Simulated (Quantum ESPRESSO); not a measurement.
# Mg2Ge (Fm-3m): phonons by level of theory, part 3 of 4

Aim: how far do the phonons of Mg2Ge (Fm-3m) hang on the functional and the potentials?

Quantum ESPRESSO 7.5; DFT LDA, scalar-relativistic, plane waves, PseudoDojo norm-conserving pseudopotentials.

So far, highest optical zone-centre mode (no LO-TO term) (cm⁻¹): step 6 (modes with the sum rule) 260; step 10 (PBE PseudoDojo norm-conserving, cell volume +6.6 %) 248.

The database entry behind the starting cell differs from later determinations by our own check (0.1 to 0.3 % short, probably kX units), so it need not match the best structure at ambient conditions.

### Step 11. A frozen mode, PBE, PseudoDojo NC

Level of this step: DFT PBE, scalar-relativistic, plane waves, PseudoDojo norm-conserving pseudopotentials (Quantum ESPRESSO).

The atoms are moved along one mode, by 0.015 Å at most in any Cartesian component, and the restoring forces give its frequency without the response code: a check of the response kernel of this functional.

Input file frozen.in:

```
&CONTROL
  calculation = 'scf'
  prefix      = 'x'
  outdir      = './tmp'
  pseudo_dir  = './pseudo'
  tprnfor     = .true.
/
&SYSTEM
  ibrav       = 0
  nat         = 3
  ntyp        = 2
  ecutwfc     = 84.0
  occupations = 'smearing'
  smearing    = 'gaussian'
  degauss     = 0.002
/
&ELECTRONS
  conv_thr         = 1.0d-11
  mixing_beta      = 0.7
  electron_maxstep = 100
/
ATOMIC_SPECIES
 Mg     24.3050  Mg.upf
 Ge     72.6300  Ge.upf
CELL_PARAMETERS angstrom
     0.000000000    3.212466763    3.212466763
     3.212466763    0.000000000    3.212466763
     3.212466763    3.212466763    0.000000000
ATOMIC_POSITIONS crystal
 Mg     0.247665345   0.252334655   0.252334655
 Mg     0.752334655   0.747665345   0.747665345
 Ge     0.000000000   0.000000000   0.000000000
K_POINTS automatic
 8 8 8 0 0 0
```

Command:

```console
$ OMP_NUM_THREADS=1 mpirun -n 4 pw.x -nk 4 -in frozen.in > frozen.out
```

Output:

```text
[banners, grids, parts of the stress and lines that vanish by symmetry left out]
[banner, memory and clock lines left out]
Program PWSCF v.7.5

     Message from routine setup:
     using ibrav=0 with symmetry is DISCOURAGED, use correct ibrav instead

     G-vector sticks info

     bravais-lattice index     =            0
     lattice parameter (alat)  =       8.5852  a.u.
     unit-cell volume          =     447.4480 (a.u.)^3
     number of atoms/cell      =            3
     number of atomic types    =            2
     number of electrons       =        34.00
     number of Kohn-Sham states=           21
     kinetic-energy cutoff     =      84.0000  Ry
     charge density cutoff     =     336.0000  Ry
     scf convergence threshold =      1.0E-11
     mixing beta               =       0.7000
     number of iterations used =            8  plain     mixing
     Exchange-correlation= PBE
                           (   1   4   3   4   0   0   0)

     celldm(1)=   8.585241  celldm(2)=   0.000000  celldm(3)=   0.000000
     celldm(4)=   0.000000  celldm(5)=   0.000000  celldm(6)=   0.000000

     crystal axes: (cart. coord. in units of alat)
               a(1) = (   0.000000   0.707107   0.707107 )
               a(2) = (   0.707107   0.000000   0.707107 )
               a(3) = (   0.707107   0.707107   0.000000 )

     reciprocal axes: (cart. coord. in units 2 pi/alat)
               b(1) = ( -0.707107  0.707107  0.707107 )
               b(2) = (  0.707107 -0.707107  0.707107 )
               b(3) = (  0.707107  0.707107 -0.707107 )

     PseudoPot. # 1 for Mg read from file:
     ./pseudo/Mg.upf
     Pseudo is Norm-conserving, Zval = 10.0
     Using radial grid of 1510 points,  4 beta functions with:
                l(1) =   0
                l(2) =   0
                l(3) =   1
                l(4) =   1

     PseudoPot. # 2 for Ge read from file:
     ./pseudo/Ge.upf
     Pseudo is Norm-conserving + core correction, Zval = 14.0
     Using radial grid of 1560 points,  6 beta functions with:
                l(1) =   0
                l(2) =   0
                l(3) =   1
                l(4) =   1
                l(5) =   2
                l(6) =   2

     atomic species   valence    mass     pseudopotential
     Mg               10.00    24.30500     Mg( 1.00)
     Ge               14.00    72.63000     Ge( 1.00)

      8 Sym. Ops., with inversion, found

   Cartesian axes

     site n.     atom                  positions (alat units)
         1        Mg     tau(   1) = (   0.3568551   0.3535534   0.3535534  )
         2        Mg     tau(   2) = (   1.0573585   1.0606602   1.0606602  )
         3        Ge     tau(   3) = (   0.0000000   0.0000000   0.0000000  )

     number of k points=    95  Gaussian smearing, width (Ry)=  0.0020
                       cart. coord. in units 2pi/alat
        k(    1) = (   0.0000000   0.0000000   0.0000000), wk =   0.0039062
        k(    2) = (   0.0883883   0.0883883  -0.0883883), wk =   0.0156250
        k(    3) = (   0.1767767   0.1767767  -0.1767767), wk =   0.0156250
        [... further k-points left out ...]

     Dense  grid:    46367 G-vectors     FFT dimensions: (  54,  54,  54)

     Initial potential from superposition of free atoms

     starting charge      33.9976, renormalised to      34.0000
     Starting wfcs are   19 randomized atomic wfcs +    2 random wfcs

     per-process dynamical memory:    82.1 Mb

     Self-consistent Calculation

     iteration #  1     ecut=    84.00 Ry     beta= 0.70
     Davidson diagonalization with overlap
     ethr =  1.00E-02,  avg # of iterations =  4.3

     Threshold (ethr) on eigenvalues was too large:
     Diagonalizing with lowered threshold

     Davidson diagonalization with overlap
     ethr =  3.59E-04,  avg # of iterations =  1.7

     total energy              =    -416.25697983 Ry
     estimated scf accuracy    <       0.11788294 Ry

     iteration #  2     ecut=    84.00 Ry     beta= 0.70
     Davidson diagonalization with overlap
     ethr =  3.47E-04,  avg # of iterations =  2.3

     total energy              =    -416.28262892 Ry
     estimated scf accuracy    <       0.01985600 Ry

     iteration #  3     ecut=    84.00 Ry     beta= 0.70
     Davidson diagonalization with overlap
     ethr =  5.84E-05,  avg # of iterations =  2.3

     total energy              =    -416.28712060 Ry
     estimated scf accuracy    <       0.00052086 Ry

     iteration #  4     ecut=    84.00 Ry     beta= 0.70
     Davidson diagonalization with overlap
     ethr =  1.53E-06,  avg # of iterations =  4.7

     total energy              =    -416.28716802 Ry
     estimated scf accuracy    <       0.00002690 Ry

     iteration #  5     ecut=    84.00 Ry     beta= 0.70
     Davidson diagonalization with overlap
     ethr =  7.91E-08,  avg # of iterations =  2.0

     total energy              =    -416.28717239 Ry
     estimated scf accuracy    <       0.00000121 Ry

     iteration #  6     ecut=    84.00 Ry     beta= 0.70
     Davidson diagonalization with overlap
     ethr =  3.56E-09,  avg # of iterations =  2.1

     total energy              =    -416.28717260 Ry
     estimated scf accuracy    <       0.00000002 Ry

     iteration #  7     ecut=    84.00 Ry     beta= 0.70
     Davidson diagonalization with overlap
     ethr =  4.96E-11,  avg # of iterations =  3.6

     total energy              =    -416.28717261 Ry
     estimated scf accuracy    <       0.00000001 Ry

     iteration #  8     ecut=    84.00 Ry     beta= 0.70
     Davidson diagonalization with overlap
     ethr =  3.29E-11,  avg # of iterations =  2.0

     total energy              =    -416.28717261 Ry
     estimated scf accuracy    <          2.3E-11 Ry

     iteration #  9     ecut=    84.00 Ry     beta= 0.70
     Davidson diagonalization with overlap
     ethr =  1.00E-13,  avg # of iterations =  4.0

     total energy              =    -416.28717261 Ry
     estimated scf accuracy    <          6.7E-11 Ry

     iteration # 10     ecut=    84.00 Ry     beta= 0.70
     Davidson diagonalization with overlap
     ethr =  1.00E-13,  avg # of iterations =  3.2

     End of self-consistent calculation

          k = 0.0000 0.0000 0.0000 (  5817 PWs)   bands (ev):

   -69.1496 -69.1470 -35.9255 -35.9248 -35.9239 -35.9129 -35.9121 -35.9113
   -16.6981 -16.6965 -16.6946 -16.6776 -16.6774  -2.6414   7.0018   7.0315
     7.0600   7.9520   9.7997   9.8005   9.8016

          k = 0.0884 0.0884-0.0884 (  5847 PWs)   bands (ev):

   -69.1495 -69.1471 -35.9250 -35.9243 -35.9235 -35.9134 -35.9126 -35.9118
   -16.6980 -16.6964 -16.6945 -16.6776 -16.6774  -2.5141   5.6647   6.8628
     6.9016   8.5840  10.0783  10.0862  10.2371

     [... levels at further k-points left out ...]

     the Fermi energy is     7.1215 ev

!    total energy              =    -416.28717261 Ry
     estimated scf accuracy    <          4.3E-12 Ry
     smearing contrib. (-TS)   =      -0.00000003 Ry
     internal energy E=F+TS    =    -416.28717258 Ry

     The total energy is F=E-TS. E is the sum of the following terms:
     one-electron contribution =    -280.72949968 Ry
     hartree contribution      =     144.30541051 Ry
     xc contribution           =     -75.39068298 Ry
     ewald contribution        =    -204.47240042 Ry

     convergence has been achieved in  10 iterations

     Forces acting on atoms (cartesian axes, Ry/au):

     atom    1 type  1   force =    -0.00310593    0.00000000   -0.00000000
     atom    2 type  1   force =     0.00310593   -0.00000000    0.00000000
     atom    3 type  2   force =     0.00000000    0.00000000   -0.00000000

     Total force =     0.004392     Total SCF correction =     0.000000

     XML data file, charge density, pseudopotentials, collected wavefunctions
```

The job ended after 73 s (4 MPI ranks of Arm Neoverse V1, shared host).

This step gave:

```yaml
gap_on_the_k_mesh: 0.1274 eV
frequency_from_the_forces: 244.1 cm⁻¹
frequency_from_linear_response: 248.4 cm⁻¹
```

The forces give 244.1 cm⁻¹ against 248.4 cm⁻¹ from linear response after the sum rule and 244.4 cm⁻¹ before it; forces and raw response share the error of the grid, so this doesn't settle which value is nearer the converged one.

### Step 12. A frozen mode, PBE, PseudoDojo NC

The atoms are moved along one mode, by 0.015 Å at most in any Cartesian component, and the restoring forces give its frequency without the response code: a check of the response kernel of this functional.

Edit frozen.in of step 11 so:

```diff
@@ -29,5 +29,5 @@
 ATOMIC_POSITIONS crystal
- Mg     0.247665345   0.252334655   0.252334655
- Mg     0.752334655   0.747665345   0.747665345
- Ge     0.000000000   0.000000000   0.000000000
+ Mg     0.247665345   0.247665345   0.252334655
+ Mg     0.747665345   0.747665345   0.752334655
+ Ge     0.001562528   0.001562528  -0.001562528
 K_POINTS automatic
```

Output:

```text
[banners, grids, parts of the stress and lines that vanish by symmetry left out]
[banner, memory and clock lines left out]
Program PWSCF v.7.5

[...]
kinetic-energy cutoff     =      84.0000  Ry
     charge density cutoff     =     336.0000  Ry
     scf convergence threshold =      1.0E-11
[...]
Exchange-correlation= PBE
                           (   1   4   3   4   0   0   0)
[...]
8 Sym. Ops. (no inversion) found
[...]
number of k points=    59  Gaussian smearing, width (Ry)=  0.0020
[...]
End of self-consistent calculation
[...]
the Fermi energy is     7.1102 ev
!    total energy              =    -416.28715756 Ry
[...]
convergence has been achieved in  10 iterations
[...]
atom    1 type  1   force =     0.00000000   -0.00000000    0.00220801
     atom    2 type  1   force =     0.00000000   -0.00000000    0.00220801
     atom    3 type  2   force =    -0.00000000    0.00000000   -0.00441602
     Total force =     0.005408     Total SCF correction =     0.000000

     XML data file, charge density, pseudopotentials, collected wavefunctions
```

Elapsed: 45 s, on 4 MPI ranks.

This step gave:

| Quantity | Value |
| --- | --- |
| gap on the k-mesh | 0.1584 eV |
| frequency from the forces | 205.8 cm⁻¹ |
| frequency from linear response | 207.5 cm⁻¹ |

The forces give 205.8 cm⁻¹ against 207.5 cm⁻¹ from linear response after the sum rule and 204.8 cm⁻¹ before it.

### Step 13. Relaxing the cell and atoms, PBEsol, PseudoDojo NC

The potential files change with the level, under the same file names as before.

This step: DFT PBEsol, scalar-relativistic, plane waves, PseudoDojo norm-conserving pseudopotentials (Quantum ESPRESSO 7.5).

Input file relax.in:

```
&CONTROL
  calculation   = 'vc-relax'
  prefix        = 'x'
  outdir        = './tmp'
  pseudo_dir    = './pseudo'
  tprnfor       = .true.
  tstress       = .true.
  forc_conv_thr = 2.0d-05
  etot_conv_thr = 1.0d-07
  nstep         = 40
/
&SYSTEM
  ibrav       = 0
  nat         = 3
  ntyp        = 2
  ecutwfc     = 101
  occupations = 'smearing'
  smearing    = 'gaussian'
  degauss     = 0.002
/
&ELECTRONS
  conv_thr         = 1.0d-11
  mixing_beta      = 0.7
  electron_maxstep = 100
/
&IONS
/
&CELL
  press_conv_thr = 0.2
/
ATOMIC_SPECIES
 Mg     24.3050  Mg.upf
 Ge     72.6300  Ge.upf
CELL_PARAMETERS angstrom
     0.000000000    3.144811964    3.144811964
     3.144811964    0.000000000    3.144811964
     3.144811964    3.144811964    0.000000000
ATOMIC_POSITIONS crystal
 Mg     0.250000000   0.250000000   0.250000000
 Mg     0.750000000   0.750000000   0.750000000
 Ge     0.000000000   0.000000000   0.000000000
K_POINTS automatic
 12 12 12 0 0 0
```

Command:

```console
$ OMP_NUM_THREADS=1 mpirun -n 4 pw.x -nk 4 -in relax.in > relax.out
```

Output:

```text
[banners, grids, parts of the stress and lines that vanish by symmetry left out]
[banner, memory and clock lines left out]
Program PWSCF v.7.5

[...]
kinetic-energy cutoff     =     101.0000  Ry
     charge density cutoff     =     404.0000  Ry
     scf convergence threshold =      1.0E-11
[...]
energy convergence thresh.=      1.0E-07
     force convergence thresh. =      2.0E-05
     press convergence thresh. =      2.0E-01
     Exchange-correlation= PBESOL
                           (   1   4  10   8   0   0   0)
[...]
48 Sym. Ops., with inversion, found
[...]
number of k points=    72  Gaussian smearing, width (Ry)=  0.0020
[...]
End of self-consistent calculation
[...]
the Fermi energy is     7.5877 ev
!    total energy              =    -415.68682164 Ry
[...]
scf convergence threshold =      1.0E-13
[...]
press convergence thresh. =      2.0E-01
     Exchange-correlation= PBESOL
                           (   1   4  10   8   0   0   0)
[...]
48 Sym. Ops., with inversion, found
[...]
number of k points=    72  Gaussian smearing, width (Ry)=  0.0020
[...]
End of self-consistent calculation
[...]
the Fermi energy is     7.2401 ev
!    total energy              =    -415.68792366 Ry
[...]
convergence has been achieved in  11 iterations
[...]
atom    1 type  1   force =     0.00000000    0.00000000    0.00000000
     atom    2 type  1   force =    -0.00000000   -0.00000000    0.00000000
     atom    3 type  2   force =     0.00000000   -0.00000000   -0.00000000
     Total force =     0.000000     Total SCF correction =     0.000000
[...]
total   stress  (Ry/bohr**3)                   (kbar)     P=        0.04
[...]
XML data file, charge density, pseudopotentials, collected wavefunctions
```

The job ended after 4.8 min (4 MPI ranks).

Relaxation path:

| step | energy less that of the first step (eV) | largest force (eV/Å) | pressure (GPa) | volume (Å³) |
| --- | --- | --- | --- | --- |
| 1 | 0.0000 | 0.0000 | 2.08 | 62.20 |
| 2 | -0.0073 | 0.0000 | 1.45 | 62.87 |
| 3 | -0.0124 | 0.0000 | 0.79 | 63.60 |
| 4 | -0.0147 | 0.0000 | 0.03 | 64.50 |
| 5 | -0.0147 | 0.0000 | 0.00 | 64.54 |
| 6 | -0.0147 | 0.0000 | 0.00 | 64.54 |
| 7 | -0.0150 | 0.0000 | 0.00 | 64.54 |

| conventional cell, symmetrised | before | after | change |
| --- | --- | --- | --- |
| a (Å) | 6.290 | 6.367 | +1.2 % |
| b (Å) | 6.290 | 6.367 | +1.2 % |
| c (Å) | 6.290 | 6.367 | +1.2 % |
| volume (Å³/atom) | 20.73 | 21.51 | +3.7 % |

The relaxed structure:

```
CELL_PARAMETERS angstrom
0.00000 3.18363 3.18363
3.18363 0.00000 3.18363
3.18363 3.18363 0.00000
ATOMIC_POSITIONS crystal
Mg 0.25000 0.25000 0.25000
Mg 0.75000 0.75000 0.75000
Ge 0.00000 0.00000 0.00000
```

Numbers from this step:

| Item | Value |
| --- | --- |
| volume per atom | 21.51 Å³ |
| pressure | 0.004 GPa |
| gap on the k-mesh | 0.07970 eV |

The volume changes by +3.7 % from the cell with which this run began.

### Step 14. Ground state, PBEsol, PseudoDojo NC

Input file scf.in:

```
&CONTROL
  calculation = 'scf'
  prefix      = 'x'
  outdir      = './tmp'
  pseudo_dir  = './pseudo'
  tprnfor     = .true.
  tstress     = .true.
/
&SYSTEM
  ibrav       = 0
  nat         = 3
  ntyp        = 2
  ecutwfc     = 84.0
  occupations = 'smearing'
  smearing    = 'gaussian'
  degauss     = 0.002
/
&ELECTRONS
  conv_thr         = 1.0d-12
  mixing_beta      = 0.7
  electron_maxstep = 100
/
ATOMIC_SPECIES
 Mg     24.3050  Mg.upf
 Ge     72.6300  Ge.upf
CELL_PARAMETERS angstrom
     0.000000000    3.183634427    3.183634427
     3.183634427    0.000000000    3.183634427
     3.183634427    3.183634427    0.000000000
ATOMIC_POSITIONS crystal
 Mg     0.250000000   0.250000000   0.250000000
 Mg     0.750000000   0.750000000   0.750000000
 Ge     0.000000000   0.000000000   0.000000000
K_POINTS automatic
 12 12 12 0 0 0
```

Command:

```console
$ OMP_NUM_THREADS=1 mpirun -n 4 pw.x -nk 4 -in scf.in > scf.out
```

Output:

```text
[banners, grids, parts of the stress and lines that vanish by symmetry left out]
[banner, memory and clock lines left out]
Program PWSCF v.7.5

[...]
kinetic-energy cutoff     =      84.0000  Ry
     charge density cutoff     =     336.0000  Ry
     scf convergence threshold =      1.0E-12
[...]
Exchange-correlation= PBESOL
                           (   1   4  10   8   0   0   0)
[...]
48 Sym. Ops., with inversion, found
[...]
number of k points=    72  Gaussian smearing, width (Ry)=  0.0020
[...]
End of self-consistent calculation
[...]
the Fermi energy is     7.2402 ev
!    total energy              =    -415.68781934 Ry
[...]
convergence has been achieved in  10 iterations
[...]
atom    1 type  1   force =     0.00000000    0.00000000    0.00000000
     atom    2 type  1   force =     0.00000000    0.00000000    0.00000000
     atom    3 type  2   force =    -0.00000000   -0.00000000    0.00000000
     Total force =     0.000000     Total SCF correction =     0.000000
[...]
total   stress  (Ry/bohr**3)                   (kbar)     P=       -0.13
[...]
XML data file, charge density, pseudopotentials, collected wavefunctions
```

Wall time 43 s (4 MPI ranks).

Read from the output:

```
pressure : -0.01300 GPa
```

### Step 15. Zone-centre response, PBEsol, PseudoDojo NC

It starts from a fresh copy of the ground state of step 14.

Input file ph.in:

```
phonons
&INPUTPH
  prefix       = 'x'
  outdir       = './tmp'
  fildyn       = 'g.dyn'
  tr2_ph       = 1.0d-18
  alpha_mix(1) = 0.4
  nmix_ph      = 8
/
0.000000000000 0.000000000000 0.000000000000
```

Command:

```console
$ OMP_NUM_THREADS=1 mpirun -n 4 ph.x -nk 4 -in ph.in > ph.out
```

Output:

```text
[banners, grids, parts of the stress and lines that vanish by symmetry left out]
[banner, memory and clock lines left out]
Program PHONON v.7.5

[...]
Exchange-correlation= PBESOL
                           (   1   4  10   8   0   0   0)
[...]
kinetic-energy cut-off    =      84.0000  Ry
     charge density cut-off    =     336.0000  Ry
     convergence threshold     =      1.0E-18
[...]
Exchange-correlation= PBESOL
                           (   1   4  10   8   0   0   0)
[...]
q = (   0.0000000   0.0000000   0.0000000 )
     49 Sym.Ops. (with q -> -q+G )
     G cutoff =  616.1035  (  45239 G-vectors)     FFT grid: ( 50, 50, 50)
     number of k points=    72  Gaussian smearing, width (Ry)=  0.0020
[...]
Mode symmetry, O_h (m-3m)  point group:
[...]
Representation #   1 modes #   1   2   3
[...]
End of self-consistent calculation
     Convergence has been achieved
     Representation #   2 modes #   4   5   6
[...]
End of self-consistent calculation
     Convergence has been achieved
     Representation #   3 modes #   7   8   9
[...]
End of self-consistent calculation
     Convergence has been achieved
[...]
q = (    0.000000000   0.000000000   0.000000000 )
[...]
freq (    1) =      -0.880677 [THz] =     -29.376234 [cm-1]
     freq (    2) =      -0.880677 [THz] =     -29.376234 [cm-1]
     freq (    3) =      -0.880677 [THz] =     -29.376234 [cm-1]
     freq (    4) =       6.372485 [THz] =     212.563208 [cm-1]
     freq (    5) =       6.372485 [THz] =     212.563208 [cm-1]
     freq (    6) =       6.372485 [THz] =     212.563208 [cm-1]
     freq (    7) =       7.547183 [THz] =     251.746910 [cm-1]
     freq (    8) =       7.547183 [THz] =     251.746910 [cm-1]
     freq (    9) =       7.547183 [THz] =     251.746910 [cm-1]
[...]
Mode symmetry, O_h (m-3m)  point group:
     freq (   1-   3) =        -29.4  [cm-1]   --> T_1u G_15  G_4- I
     freq (   4-   6) =        212.6  [cm-1]   --> T_1u G_15  G_4- I
     freq (   7-   9) =        251.7  [cm-1]   --> T_2g G_25' G_5+ R
```

Run time: 20 min. Hardware: 4 MPI ranks.

Numbers from this step:

```yaml
largest_acoustic_frequency_at_the_zone_centre_before_the_sum_rule: -29.38 cm⁻¹
highest_optical_zone_centre_mode_no_lo_to_term: 251.8 cm⁻¹
lowest_optical_zone_centre_mode: 212.6 cm⁻¹
```

The acoustic modes at Γ come out as far as 29.4 cm⁻¹ from zero, where they should vanish, a sizeable error of basis and grid or of the response kernel of this functional.

[end of part 3 of 4]

[Host names and launcher messages were left out of these logs when they were recorded.]

[Logs are printed without paths, hosts, clocks, repeated set-up lines and the standing remarks that a program may print on its own settings, such as how far it seeks lower states.]

[Hosts, paths, dates, database ids (printed as entryN), source tags and the programs' standing remarks are cut or masked in the printed files.]
